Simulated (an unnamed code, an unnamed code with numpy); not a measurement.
# TiO2 (Anatase): Seebeck coefficient, 300 K against p-type doping, fitted and tested on a withheld row

System: TiO2 (Anatase), 2 Ti and 4 O in the cell, space group I4_1/amd. Cell as run: a = 5.471, b = 5.471, c = 5.471 Å, angles 139.7, 139.7, 58.3°, 6 atoms. From the study “TiO2 (Anatase): band edges, effective masses and transport”.

Method: DFT PBEsol, scalar-relativistic, plane waves, PAW; PAW set soft_1 (unnamed code). Settings shared by all rows: cutoff 600 eV. Semilocal functionals usually give gaps that are too small, and light masses that are too light along with them.

Boltzmann transport in rigid bands with a constant relaxation time, without phonon drag. Mean of the diagonal.

The table, with one value held back:

| p-type doping (cm⁻³) | Seebeck coefficient, 300 K (μV/K) |
| --- | --- |
| 1.000e17 | 870.0 |
| 1.000e18 | ? |
| 3.000e18 | 577.1 |
| 1.000e19 | 473.7 |
| 3.000e19 | 380.3 |
| 1.000e20 | 280.7 |
| 3.000e20 | 197.5 |
| 1.000e21 | 125.9 |

Q: Fit the rows given and predict the Seebeck coefficient, 300 K at p-type doping = 1.000e18 cm⁻³.

**Law.** For a non-degenerate semiconductor the Seebeck coefficient moves by (k/e) ln 10 = 198 μV/K for each decade of carriers, a straight line in log10 n. Only rows with |S| over 200 μV/K (a picked bound, near the onset of degeneracy) and past any maximum of |S| are used. In symbols, S = c0 + c1 log10 n, with Seebeck coefficient, 300 K in μV/K.

**Fit.** Least squares on 5 rows: the means are 18.7908 for log10 n and 516.36 for the value; the sums about the means are Sxx = 5.28223 and Sxy = -1039.61. So c1 = Sxy/Sxx = -196.812 and c0 = 516.36 − c1 × 18.7908 = 4214.62.

```csv
p-type doping (cm⁻³),log10 n,computed,fit,computed − fit
1.000e17,17,870.0,868.82,1.18
3.000e18,18.477,577.1,578.12,-1.02
1.000e19,19,473.7,475.19,-1.49
3.000e19,19.477,380.3,381.31,-1.01
1.000e20,20,280.7,278.38,2.32
```

The slope is -197 μV/K a decade, 99 % of the non-degenerate 198.

**Prediction.** At p-type doping = 1.000e18 cm⁻³, log10 n = 18, so the law predicts 672.00 μV/K. The computed value is 671.6 μV/K, 0.40 below the prediction (0.1 % of it). The row lies between fitted rows, so this is an interpolation. The miss is smaller than the rms residual of the fit, 1.49.

Measured cost of this study's runs, whether or not they are used above (unnamed code, PBEsol, TiO2, 6 atoms, cutoff 600 eV), all on 4 threads of Arm Neoverse V2, shared host:

| run | k-mesh | dense mesh | runs | wall time |
| --- | --- | --- | --- | --- |
| SCF | 6×6×6 | – | 1 | 1.2 s |
| cell relaxation | 8×8×8 | – | 2 | 5.3 to 15 s each |
| SCF, dense-mesh levels and bands, from a saved state | 8×8×8 | 12×12×12 | 1 | 6.8 s |
| SCF and states at listed k-points, from a saved state | 8×8×8 | – | 3 | 2.3 to 6.1 s each |

Each time is that of one step. Some steps read the files of earlier runs, which need not all be listed here.

[Launcher and loader lines and one remark on files are left out of these logs.]

[Logs are printed without paths, hosts, clocks, repeated set-up lines and the standing remarks that a program may print on its own settings, such as how far it seeks lower states.]

[Hosts, paths, dates, database ids (printed as entryN), source tags and the programs' standing remarks are cut or masked in the printed files.]
